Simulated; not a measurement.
# Magnetic state of GdSi2 from several starts

A self-consistent run ends on one state, which hangs on the start. Several orders of GdSi2 are therefore started and their energies compared.

Method: PBEsol with U = 6 eV on Gd f; plane-wave spin-polarised DFT, collinear, default PAW files, self-consistent single point.

## (1) The starting structure

The structure is monoclinic, space group C2/c (No. 15). Conventional cell: a = 5.721 Å, b = 5.730 Å, c = 7.651 Å, α = 90.00°, β = 111.60°, γ = 90.00°. Nearest to Gd lie 12 Si at 3.09 to 3.13 Å. Si has 3 Si at 2.35 to 2.36 Å and 6 Gd at 3.09 to 3.13 Å nearest. Farther neighbours are not listed.

## (2) Start 1: ferro ++

The density is converged from the given moments; the state reached depends on that start.

All moments start parallel, the simplest order.

Input file input.yaml:

```yaml
crystal:
  lattice:
    - [2.8602781298, -2.8649499243, 0.0]
    - [2.8602781298, 2.8649499243, 0.0]
    - [-2.8164116911, 0.0, 7.1141206148]
  atoms:
    - { symbol: Gd, position: [0.37497247, 0.62502753, 0.25], spin: 7.0 }
    - { symbol: Gd, position: [0.62502753, 0.37497247, 0.75], spin: 7.0 }
    - { symbol: Si, position: [0.20855767, 0.95827173, 0.91593007] }
    - { symbol: Si, position: [0.95827173, 0.20855767, 0.41593007] }
    - { symbol: Si, position: [0.04172827, 0.79144233, 0.58406993] }
    - { symbol: Si, position: [0.79144233, 0.04172827, 0.08406993] }
magnetization:
  spin_polarized: true
kpoints:
  mp_grid: { grid: [12, 12, 6] }
hamiltonian:
  xc: pbesol
  hubbard:
    sites: [{ species: Gd, l: f, u_eff: 6.0 }]
    projectors: ortho-atomic
scf:
  occupations: { method: fermi_dirac, width: 0.15 }
  lower_state_search: "off"
checkpoint:
  write: ground.run
  compress: false
  write_wavefunctions: false
  write_every: 100000
```

On the command line:

```bash
$ dft run input.yaml --threads 4 --pin off --max-ram 8192MiB --backend cpu --events-out ev --progress --plain --runs-dir out
```

Numbers of over 12 decimals in the logs are rounded to 6 here.

The log of the run:

```text
band count auto-derived: 41, from the close of a first SCF at 40 (N_el = 52.0; filled up to band 26; 40 by the electrons, moments and atoms)
Engine: dft, aarch64-unknown-linux-gnu
Pseudopotentials: kind: paw
Pseudopotential: Gd, paw, valence charge 18, recommended cutoff 420 eV (normal), Gd.paw
Pseudopotential: Si, paw, valence charge 4, recommended cutoff 420 eV (normal), Si.paw
Functional definition: PBEsol
  exchange = pbesol_x
  correlation = pbesol_c
Crystal: 6 atoms, lattice volume = 116.594 Å³
Basis set: ecut = 420 eV, 2275 PW (Γ)
Bands: 40, of which v1, the nominal top of the filled ones, is band 26 counted from 1 (25 counted from 0)
Symmetry: 4 space group operations
Space group: C2/c (ITA 15), of the structure as read, at distance tolerance 4.9e-5 Å
Magnetic group: BNS 15.85 (UNI 92), of the structure as read, at distance tolerance 4.9e-5 Å
k-points: 242 of 864
Non-local potential: Gd, projectors of the file, l = 0: 3, l = 1: 2, l = 2: 2, l = 3: 3
Non-local potential: Si, projectors of the file, l = 0: 2, l = 1: 2, l = 2: 2
PAW form: soft (Blöchl's): semilocal exchange-correlation on the pseudo side does not see the compensation charge
PAW frozen core: Gd, regenerated for the run's functional, and the local potential with it (the file was generated under x = pbe(κ = 0.804, μ = 0.219515), c = pbe(β = 0.066725))
PAW frozen core: Si, regenerated for the run's functional, and the local potential with it (the file was generated under x = pbe(κ = 0.804, μ = 0.219515), c = pbe(β = 0.066725))
PAW one-centre angular grid: Gd, 590 points (default); XC on 64 Gauss nodes
PAW one-centre angular grid: Si, 110 points (default); XC on 64 Gauss nodes
Initial density: superposition of atomic densities (chi_scale 0.1, normalization cell, long waves kept (reshape's long-wave potential 0.00 eV rms))
Starting moments: Σ|m| = 14 μB on 2 of 6 sites
Initial wavefunctions: pseudopotential atomic-orbital guess
Functional: x = pbesol(κ = 0.804, μ = 0.123457), c = pbesol(β = 0.046)
SCF iter   1: F=—  HF=-20940.889400 eV  |F-HF|=—  |Δ(HF+E_count)|=         —  Δρ=2.28e-1 (↑1.70e-1 ↓2.28e-1)  dr2=4.46e0  dr2_m=4.21e1  M=14.717 μB ∫|m|=14.877 μB  β_m=1.00  ethr=3.10e-3  ⟨swp⟩=6.9  Hψ=89383  notcnv=0
preconditioner: auto → Kerker (q_TF=auto, 2.385 Å⁻¹)  [metal: Δε(μ)=0.009 eV  Ē_g=12.041 eV  σ=0.150 eV  W_gap=0.02  n_scr=32 (ndim 8)  ℏωp=23.8 eV  f_vac=0.000  D(μ)=2.74/eV (n_scr^D=20)]
spin=Collinear: Kerker preconditioning applied to the charge; magnetization (m = ρ↑ − ρ↓) channel mixes plain (no charge-response kernel on spin).
SCF iter   2: F=—  HF=-20933.183409 eV  |F-HF|=—  |Δ(HF+E_count)|=    7.71e0  Δρ=3.45e-2 (↑1.08e-2 ↓3.45e-2)  dr2=1.64e0  dr2_m=3.13e-1  M=14.332 μB ∫|m|=14.588 μB  β_m=0.30  ethr=3.10e-3  ⟨swp⟩=3.0  Hψ=47004  notcnv=0  defer=468
SCF iter   3: F=—  HF=-20939.923217 eV  |F-HF|=—  |Δ(HF+E_count)|=    6.74e0  Δρ=1.75e-2 (↑1.45e-2 ↓1.75e-2)  dr2=1.27e-1  dr2_m=2.47e-1  M=14.309 μB ∫|m|=14.564 μB  β_m=1.00  ethr=3.10e-3  ⟨swp⟩=3.4  Hψ=44757  notcnv=0  defer=109
SCF iter   4: F=—  HF=-20942.189472 eV  |F-HF|=—  |Δ(HF+E_count)|=    2.27e0  Δρ=2.18e-3 (↑2.18e-3 ↓1.66e-3)  dr2=7.87e-3  dr2_m=7.41e-4  M=14.218 μB ∫|m|=14.475 μB  β_m=0.30  ethr=2.44e-4  ⟨swp⟩=2.9  Hψ=45462  notcnv=0  defer=110
SCF iter   5: F=—  HF=-20943.867894 eV  |F-HF|=—  |Δ(HF+E_count)|=    1.68e0  Δρ=2.33e-3 (↑2.33e-3 ↓2.32e-3)  dr2=1.04e-2  dr2_m=1.11e-3  M=14.211 μB ∫|m|=14.461 μB  β_m=0.30  ethr=1.51e-5  ⟨swp⟩=2.2  Hψ=37445  notcnv=0  defer=43
Mixer restart at iter 5: flushing history
spin-set hold released at iteration 5 (site moments contracting): the magnetisation degrees of freedom join the quasi-Newton model from the next iteration; the mixer history was flushed
SCF iter   6: F=—  HF=-20944.667729 eV  |F-HF|=—  |Δ(HF+E_count)|=   8.00e-1  Δρ=2.61e-3 (↑1.92e-3 ↓2.61e-3)  dr2=1.09e-2  dr2_m=1.15e-3  M=14.204 μB ∫|m|=14.451 μB  β_m=0.65  ethr=1.51e-5  ⟨swp⟩=2.0  Hψ=36009  notcnv=0  defer=43
SCF iter   7: F=—  HF=-20945.456527 eV  |F-HF|=—  |Δ(HF+E_count)|=   7.89e-1  Δρ=1.74e-3 (↑1.74e-3 ↓6.63e-4)  dr2=1.34e-3  dr2_m=1.51e-3  M=14.188 μB ∫|m|=14.424 μB  β_m=0.58  ethr=1.51e-5  ⟨swp⟩=2.7  Hψ=41873  notcnv=0  defer=43
SCF iter   8: F=—  HF=-20945.454252 eV  |F-HF|=—  |Δ(HF+E_count)|=   2.28e-3  Δρ=5.96e-4 (↑3.89e-4 ↓5.96e-4)  dr2=6.26e-5  dr2_m=2.46e-4  M=14.191 μB ∫|m|=14.426 μB  β_m=0.68  ethr=2.58e-6  ⟨swp⟩=2.1  Hψ=37729  notcnv=0  defer=26
SCF iter   9: F=—  HF=-20945.454533 eV  |F-HF|=—  |Δ(HF+E_count)|=   2.82e-4  Δρ=2.02e-4 (↑2.02e-4 ↓1.87e-4)  dr2=4.80e-6  dr2_m=3.92e-5  M=14.191 μB ∫|m|=14.426 μB  β_m=0.84  ethr=1.20e-7  ⟨swp⟩=2.0  Hψ=32463  notcnv=0  defer=23
SCF iter  10: F=—  HF=-20945.454579 eV  |F-HF|=—  |Δ(HF+E_count)|=   4.60e-5  Δρ=2.01e-5 (↑2.01e-5 ↓1.53e-5)  dr2=9.35e-7  dr2_m=1.03e-7  M=14.192 μB ∫|m|=14.427 μB  β_m=0.92  ethr=9.23e-9  ⟨swp⟩=2.2  Hψ=33357  notcnv=0  defer=13
SCF iter  11: F=-20945.454579 eV  HF=-20945.454579 eV  |F-HF|=5.89e-9  |Δ(HF+E_count)|=   4.93e-7  Δρ=2.78e-6 (↑1.77e-6 ↓2.78e-6)  dr2=2.81e-8  dr2_m=1.09e-9  M=14.192 μB ∫|m|=14.427 μB  ethr=1.92e-10  ⟨swp⟩=5.2  Hψ=83457  notcnv=0
SCF 1, on 40 bands, converged in 11 iterations: F = -20945.454579 eV; the run's SCF on all bands comes behind
  greatest PAW one-centre occupation: 0.998 electrons in one spin orbital (limit 2), on the Gd atom at site 1 (counted from 0), in its partial waves of l = 0
The result of the SCF on 40 bands, without forces or a stress, told ahead of the SCF on all bands, whose result is the run's:
SCF converged after 11 iterations
Magnetization: 14.1916 μB (33.0958 up, 18.9042 down)
Absolute magnetization: 14.4270 μB (∫|ρ↑−ρ↓|, with the PAW one-centre terms)
Spin contamination: 0.1518 ħ² per cell (⟨S²⟩ above its minimum at these occupations)
Per-site moments (μB) at R_I (Å): [(7.061930, 1.272640), (7.061930, 1.272640), (-0.019185, 0.969719), (-0.019185, 0.969719), (-0.019185, 0.969719), (-0.019185, 0.969719)]
Free energy (F): -20945.454579 eV
Harris-Foulkes:  -20945.454579 eV  (|F-HF|=5.89e-9)
Internal energy: -20945.249525 eV  (E = F + TS)
E sigma→0 (E₀):  -20945.352052 eV
Entropy (-TS):   -0.205053 eV (-34.176 meV/atom)
Fermi energy:    12.355930 eV
--- Per-component energies (eV) ---
  E_band       = -19.378460
  E_kinetic    = 979.252568
  E_local      = -4579.540017  (includes V_loc(G=0)·N_el)
  E_nonlocal   = 677.580316
  E_hartree    = 1930.532199
  E_xc         = -689.100945
  E_vxc        = -701.369323  (∫ρ·V_xc dr)
  E_hubbard    = 0.244924  (on-site DFT+U / exact-exchange correction)
  E_vhub       = -41.662980  (the Hubbard potential's part of the band-sum identity)
  E_paw        = -14684.384472  (= ΣΔE_a)
  E_vpaw       = -214.709061  (= ΣTr[D̂ρ^β])
  E_aug_tail   = 0.000024  (compensation charges beyond the density's cutoff)
  E_ewald      = -4581.282706
  E_core_change = 1.448584  (= ΣΔE_core)
  E_smearing   = -0.205053  (= −TS)
  E_closure    = -0.000000  (closes the sum)
  Σ components = -20945.454579   (vs F -20945.454579, Δ=0.00e0)
--- Band table (eV; the first three rows and the last of 484) ---
  k-point 0 ↑: bands = [... 22 lower, 4.0655, 4.0707, 4.1250, 8.7705, 8.7787, 8.9310, 9.7183, 9.9040, ... 10 higher]
  k-point 1 ↑: bands = [... 22 lower, 4.0764, 4.0764, 4.3236, 8.3444, 8.7776, 8.7830, 9.8027, 9.8917, ... 10 higher]
  k-point 2 ↑: bands = [... 22 lower, 4.0855, 4.0855, 5.1551, 7.2935, 8.7880, 8.7913, 9.8321, 9.8680, ... 10 higher]
  k-point 241 ↓: bands = [... 22 lower, 15.1748, 15.1748, 15.2485, 15.2485, 15.2498, 15.2498, 15.2859, 15.2859, ... 10 higher]
Bands: 41, of which v1, the nominal top of the filled ones, is band 26 counted from 1 (25 counted from 0)
Initial density: handed on by an earlier stage of this run
Starting moments: Σ|m| = 14 μB on 2 of 6 sites; this step starts from the density that it was given
iter 1 solved again at ethr=1.73e-7 eV; its pass at ethr=3.10e-3 eV (dr2=8.99e-5 eV) is discarded
SCF iter   1: F=—  HF=-20945.454579 eV  |F-HF|=—  |Δ(HF+E_count)|=         —  Δρ=2.90e-6 (↑1.92e-6 ↓2.90e-6)  dr2=3.35e-8  dr2_m=1.14e-9  M=14.192 μB ∫|m|=14.427 μB  β_m=0.30  ethr=1.73e-7  ⟨swp⟩=4.2  Hψ=149578  notcnv=0
eigensolver tolerance schedule: the retry pair's looser diagonalisation over-reported the residual by 2679.47 of it (diagonalisation noise at 0.18 of the residual, at the tolerance the schedule requests for it); recorded, not acted on — ethr = c·dr2/N_el stays at c = 1.0e-1
preconditioner: auto → Kerker (q_TF=auto, 2.385 Å⁻¹)  [metal: Δε(μ)=0.000 eV  Ē_g=12.704 eV  σ=0.150 eV  W_gap=0.00  n_scr=32 (ndim 8)  ℏωp=23.8 eV  f_vac=0.000  D(μ)=2.76/eV (n_scr^D=20)]
spin=Collinear: Kerker preconditioning applied to the charge; magnetization (m = ρ↑ − ρ↓) channel mixes plain (no charge-response kernel on spin).
SCF iter   2: F=-20945.454579 eV  HF=-20945.454579 eV  |F-HF|=1.00e-8  |Δ(HF+E_count)|=   1.29e-7  Δρ=2.32e-6 (↑1.66e-6 ↓2.32e-6)  dr2=1.74e-8  dr2_m=4.90e-10  M=14.192 μB ∫|m|=14.427 μB  ethr=6.45e-11  ⟨swp⟩=7.0  Hψ=79398  notcnv=0
SCF 2 converged in 2 iterations: F = -20945.454579 eV  dr2 = 1.74e-8
SCF converged after 13 iterations (11 of them on 40 bands)
Magnetization: 14.1916 μB (33.0958 up, 18.9042 down)
Absolute magnetization: 14.4270 μB (∫|ρ↑−ρ↓|, with the PAW one-centre terms)
Spin contamination: 0.1518 ħ² per cell (⟨S²⟩ above its minimum at these occupations)
Per-site moments (μB) at R_I (Å): [(7.061933, 1.272640), (7.061933, 1.272640), (-0.019185, 0.969719), (-0.019185, 0.969719), (-0.019185, 0.969719), (-0.019185, 0.969719)]
Free energy (F): -20945.454579 eV
Harris-Foulkes:  -20945.454579 eV  (|F-HF|=1.00e-8)
Internal energy: -20945.249524 eV  (E = F + TS)
E sigma→0 (E₀):  -20945.352052 eV
Entropy (-TS):   -0.205054 eV (-34.176 meV/atom)
Fermi energy:    12.355923 eV
--- Per-component energies (eV) ---
  E_band       = -19.381962
  E_kinetic    = 979.253317
  E_local      = -4579.545498  (includes V_loc(G=0)·N_el)
  E_nonlocal   = 677.580610
  E_hartree    = 1930.536762
  E_xc         = -689.101125
  E_vxc        = -701.369527  (∫ρ·V_xc dr)
  E_hubbard    = 0.244935  (on-site DFT+U / exact-exchange correction)
  E_vhub       = -41.662974  (the Hubbard potential's part of the band-sum identity)
  E_paw        = -14684.384428  (= ΣΔE_a)
  E_vpaw       = -214.711752  (= ΣTr[D̂ρ^β])
  E_aug_tail   = 0.000024  (compensation charges beyond the density's cutoff)
  E_ewald      = -4581.282706
  E_core_change = 1.448584  (= ΣΔE_core)
  E_smearing   = -0.205054  (= −TS)
  E_closure    = -0.000000  (closes the sum)
  Σ components = -20945.454579   (vs F -20945.454579, Δ=0.00e0)
--- Band table (eV; the first three rows and the last of 484) ---
  k-point 0 ↑: bands = [... 22 lower, 4.0653, 4.0705, 4.1248, 8.7705, 8.7787, 8.9310, 9.7183, 9.9040, ... 11 higher]
  k-point 1 ↑: bands = [... 22 lower, 4.0762, 4.0762, 4.3235, 8.3444, 8.7776, 8.7830, 9.8027, 9.8917, ... 11 higher]
  k-point 2 ↑: bands = [... 22 lower, 4.0853, 4.0853, 5.1551, 7.2935, 8.7880, 8.7913, 9.8321, 9.8680, ... 11 higher]
  k-point 241 ↓: bands = [... 22 lower, 15.1746, 15.1746, 15.2483, 15.2483, 15.2496, 15.2496, 15.2858, 15.2858, ... 11 higher]
Occupation matrices written to <dir>
```

It took 81 s on 4 threads of Arm Neoverse V2, shared host; peak memory 1.9 GiB; 5 min of CPU time.

The column dr2 measures how far the density is from self-consistency, as an energy; F and HF (Harris–Foulkes) agree once it is small.

Site moment by atom:

```tsv
atom	site moment (μB)
Gd1	7.06
Gd2	7.06
Si3	-0.02
Si4	-0.02
Si5	-0.02
Si6	-0.02
```

The run ends ferromagnetic, with moments up to 7.06 μB.

## (3) Run 2 (antiferro q=(1/2,1/2,1/2) +−+−)

Wavevectors q are in fractions of the reciprocal vectors of the first cell as typed.

Now an order with opposed moments, at the same cutoff and smearing.

The cell is doubled to 12 atoms to hold this order.

input.yaml, the sections that differ from step 2:

```yaml
crystal:
  lattice:
    - [5.7205562596, -5.7298998486, 0.0]
    - [5.7205562596, 0.0, 0.0]
    - [0.0438664387, -2.8649499243, 7.1141206148]
  atoms:
    - { symbol: Gd, position: [0.74997247, 0.62502753, 0.25], spin: 7.0 }
    - { symbol: Gd, position: [0.24997247, 0.62502753, 0.25], spin: -7.0 }
    - { symbol: Gd, position: [0.75002753, 0.37497247, 0.75], spin: 7.0 }
    - { symbol: Gd, position: [0.25002753, 0.37497247, 0.75], spin: -7.0 }
    - { symbol: Si, position: [0.167177935, 0.95827173, 0.91593007] }
    - { symbol: Si, position: [0.667177935, 0.95827173, 0.91593007] }
    - { symbol: Si, position: [0.166891995, 0.20855767, 0.41593007] }
    - { symbol: Si, position: [0.666891995, 0.20855767, 0.41593007] }
    - { symbol: Si, position: [0.333108005, 0.79144233, 0.58406993] }
    - { symbol: Si, position: [0.833108005, 0.79144233, 0.58406993] }
    - { symbol: Si, position: [0.332822065, 0.04172827, 0.08406993] }
    - { symbol: Si, position: [0.832822065, 0.04172827, 0.08406993] }
kpoints:
  mp_grid: { grid: [8, 11, 6] }
# magnetization, hamiltonian, scf, checkpoint: as in step 2
```

The log of the run:

```text
[...]
Crystal: 12 atoms, lattice volume = 233.188 Å³
Basis set: ecut = 420 eV, 4571 PW (Γ)
Bands: 80, of which v1, the nominal top of the filled ones, is band 52 counted from 1 (51 counted from 0)
Symmetry: 2 space group operations
[...]
k-points: 266 of 528
[...]
Starting moments: Σ|m| = 28 μB on 4 of 12 sites
Starting magnetic order: antiferromagnet; a translation exchanges its spin sublattices: spin-degenerate at every k-point
[...]
SCF iter   1: F=—  HF=-41882.193234 eV  |F-HF|=—  |Δ(HF+E_count)|=         —  Δρ=2.01e-1 (↑2.01e-1 ↓2.01e-1)  dr2=8.76e0  dr2_m=8.43e1  M=0.000 μB ∫|m|=29.894 μB  β_m=1.00  ethr=3.10e-3  ⟨swp⟩=7.0  Hψ=106565  notcnv=0
[...]
SCF iter  12: F=-41890.947944 eV  HF=-41890.947944 eV  |F-HF|=4.49e-9  |Δ(HF+E_count)|=   4.97e-8  Δρ=7.20e-7 (↑7.20e-7 ↓7.20e-7)  dr2=6.25e-9  dr2_m=2.23e-10  M=0.000 μB ∫|m|=29.073 μB  ethr=4.05e-11  ⟨swp⟩=3.0  Hψ=41514  notcnv=0
SCF 1, on 80 bands, converged in 12 iterations: F = -41890.947944 eV; the run's SCF on all bands comes behind
[...]
SCF converged after 12 iterations
Magnetization: 0.0000 μB (52.0000 up, 52.0000 down)
Absolute magnetization: 29.0745 μB (∫|ρ↑−ρ↓|, with the PAW one-centre terms)
[...]
Per-site moments (μB) at R_I (Å): [(7.093394, 1.272640), (-7.093394, 1.272640), (7.093394, 1.272640), (-7.093394, 1.272640), (-0.000865561, 0.969719), (0.000865561, 0.969719), (-0.000957225, 0.969719), (0.000957225, 0.969719), (-0.000957225, 0.969719), (0.000957225, 0.969719), (-0.000865561, 0.969719), (0.000865561, 0.969719)]
Free energy (F): -41890.947944 eV
[...]
Internal energy: -41890.535459 eV  (E = F + TS)
E sigma→0 (E₀):  -41890.741702 eV
Entropy (-TS):   -0.412485 eV (-34.374 meV/atom)
Fermi energy:    12.353134 eV
[...]
--- Band table (eV; the first three rows and the last of 532) ---
  k-point 0 ↑: bands = [... 48 lower, 9.9612, 11.1581, 11.7234, 11.9552, 12.6699, 12.6842, 13.2389, 13.8396, ... 24 higher]
  k-point 1 ↑: bands = [... 48 lower, 9.9543, 10.7506, 12.2724, 12.3540, 12.5775, 12.6160, 13.5887, 13.7020, ... 24 higher]
  k-point 2 ↑: bands = [... 48 lower, 9.9708, 10.3212, 12.5680, 12.6272, 13.0834, 13.2082, 13.3884, 13.3919, ... 24 higher]
  k-point 265 ↓: bands = [... 48 lower, 10.8544, 11.1124, 12.1467, 12.1908, 12.7212, 12.8132, 12.9846, 13.2443, ... 24 higher]
Bands: 82, of which v1, the nominal top of the filled ones, is band 52 counted from 1 (51 counted from 0)
[...]
SCF iter   3: F=-41890.947944 eV  HF=-41890.947944 eV  |F-HF|=3.42e-10  |Δ(HF+E_count)|=  2.11e-10  Δρ=4.60e-7 (↑4.60e-7 ↓4.60e-7)  dr2=2.18e-9  dr2_m=3.56e-11  M=0.000 μB ∫|m|=29.073 μB  ethr=3.53e-12  ⟨swp⟩=1.0  Hψ=46560  notcnv=0
SCF 2 converged in 3 iterations: F = -41890.947944 eV  dr2 = 2.18e-9
SCF converged after 15 iterations (12 of them on 80 bands)
Magnetization: 0.0000 μB (52.0000 up, 52.0000 down)
Absolute magnetization: 29.0745 μB (∫|ρ↑−ρ↓|, with the PAW one-centre terms)
[...]
Per-site moments (μB) at R_I (Å): [(7.093396, 1.272640), (-7.093396, 1.272640), (7.093396, 1.272640), (-7.093396, 1.272640), (-0.000865553, 0.969719), (0.000865553, 0.969719), (-0.000957215, 0.969719), (0.000957215, 0.969719), (-0.000957215, 0.969719), (0.000957215, 0.969719), (-0.000865553, 0.969719), (0.000865553, 0.969719)]
Free energy (F): -41890.947944 eV
[...]
Internal energy: -41890.535459 eV  (E = F + TS)
E sigma→0 (E₀):  -41890.741701 eV
Entropy (-TS):   -0.412486 eV (-34.374 meV/atom)
Fermi energy:    12.353132 eV
[...]
--- Band table (eV; the first three rows and the last of 532) ---
  k-point 0 ↑: bands = [... 48 lower, 9.9612, 11.1581, 11.7234, 11.9552, 12.6699, 12.6842, 13.2389, 13.8396, ... 26 higher]
  k-point 1 ↑: bands = [... 48 lower, 9.9543, 10.7506, 12.2724, 12.3540, 12.5775, 12.6160, 13.5887, 13.7020, ... 26 higher]
  k-point 2 ↑: bands = [... 48 lower, 9.9708, 10.3212, 12.5680, 12.6272, 13.0834, 13.2082, 13.3884, 13.3919, ... 26 higher]
  k-point 265 ↓: bands = [... 48 lower, 10.8544, 11.1124, 12.1467, 12.1908, 12.7212, 12.8132, 12.9846, 13.2443, ... 26 higher]
Occupation matrices written to <dir>
```

Run time: 4.3 min. Hardware: 4 threads; peak memory 6.3 GiB; 17 min of CPU time.

Site moment by atom:

```tsv
atom	site moment (μB)
Gd1	7.09
Gd2	-7.09
Gd3	7.09
Gd4	-7.09
Si5	0.00
Si6	0.00
Si7	0.00
Si8	0.00
Si9	0.00
Si10	0.00
Si11	0.00
Si12	0.00
```

The run ends antiferromagnetic, with moments up to 7.09 μB, 3.23 meV an atom below the first run in free energy.

(Continued in part 2 of 2.)

[Logs and program files are shortened in this print: banners, set-up blocks, solver, clock and traceback lines can be left out without a mark of their own.]

[Logs are printed without paths, hosts, clocks, repeated set-up lines and the standing remarks that a program may print on its own settings, such as how far it seeks lower states.]

[Hosts, paths, dates, database ids (printed as entryN), source tags and the programs' standing remarks are cut or masked in the printed files.]

[Where a cell is said to come from a database of computed structures, the database is the Materials Project.]
